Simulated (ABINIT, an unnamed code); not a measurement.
P2Ru (Pnnm), treated twice.

```xyz
6
Lattice="5.1169 0.0000 0.0000 0.0000 5.8915 0.0000 0.0000 0.0000 2.8709" Properties=species:S:1:pos:R:3 pbc="T T T"
P     0.8274    2.1958    0.0000
P     4.2895    3.6957    0.0000
P     3.3859    0.7500    1.4354
P     1.7310    5.1415    1.4354
Ru    0.0000    0.0000    0.0000
Ru    2.5585    2.9457    1.4354
```

The cell and positions come from the Crystallography Open Database and are kept as given unless a step says otherwise.

The first (ABINIT, G0W0 on LDA, norm-conserving files, 4×2×4 mesh, 181 bands, screening to 176.9 eV, Godby-Needs plasmon pole) moved the gap on the mesh from 0.46 eV to 0.82 eV.

Question: What gap does the second give (unnamed code, G0W0 on LDA, norm-conserving files, 4×2×4 mesh, 181 bands, screening to 176.87 eV, Godby-Needs plasmon pole)?

0.84 eV, that is +0.01 eV from the first. The unnamed code solves the quasiparticle equation, where the first program linearises it; linearised, the unnamed code gives 0.839 eV. The starting gaps are 0.461 eV and 0.460 eV, so the corrections differ by +0.016 eV. No run here separates the causes.

In the G0W0 run levels were corrected at 3 k points alone, so a gap called «on the mesh» is the least over those, and an edge elsewhere would be missed.

The 4×2×4 mesh is coarse for this cell (its supercell is 11 Å along the shortest edge). The RPA ε∞ on it, from the LDA start, is 13.42, 22.59 and 24.14; such meshes misread the long-range screening, most where the gap is narrow.

Measured cost of this study's runs, whether or not they are used above (LDA, P2Ru, 6 atoms), on shared hosts:

| program | run | k-mesh | cutoff | bands | empty bands | screening cutoff | frequencies | hardware | wall time |
| --- | --- | --- | --- | --- | --- | --- | --- | --- | --- |
| unnamed code | G0W0 | 4×2×4 | 1088.5 eV | – | 155 | 176.9 eV | plasmon pole | 16 threads of Arm Neoverse V2 | 21 s |

Each time is that of one step. Some steps read the files of earlier runs, which need not all be listed here.

[Paths, hosts, dates, memory and timing lines, banners, echoed tables and standing remarks are left out of the program output.]

[Logs are printed without paths, hosts, clocks, repeated set-up lines and the standing remarks that a program may print on its own settings, such as how far it seeks lower states.]

[Runs of the session that timed out or met a known fault of the program may be left out.]

[Hosts, paths, dates, database ids (printed as entryN), source tags and the programs' standing remarks are cut or masked in the printed files.]

[G0W0 gaps are taken among the corrected bands and points alone; a level outside them can change the order at an edge.]

[Where the unnamed code stands beside ABINIT at settings called matched, ABINIT's density can come from a denser mesh and the files from another edition; pairs whose starting gaps differed by over 0.03 eV were left out, so agreement reads better than it is.]
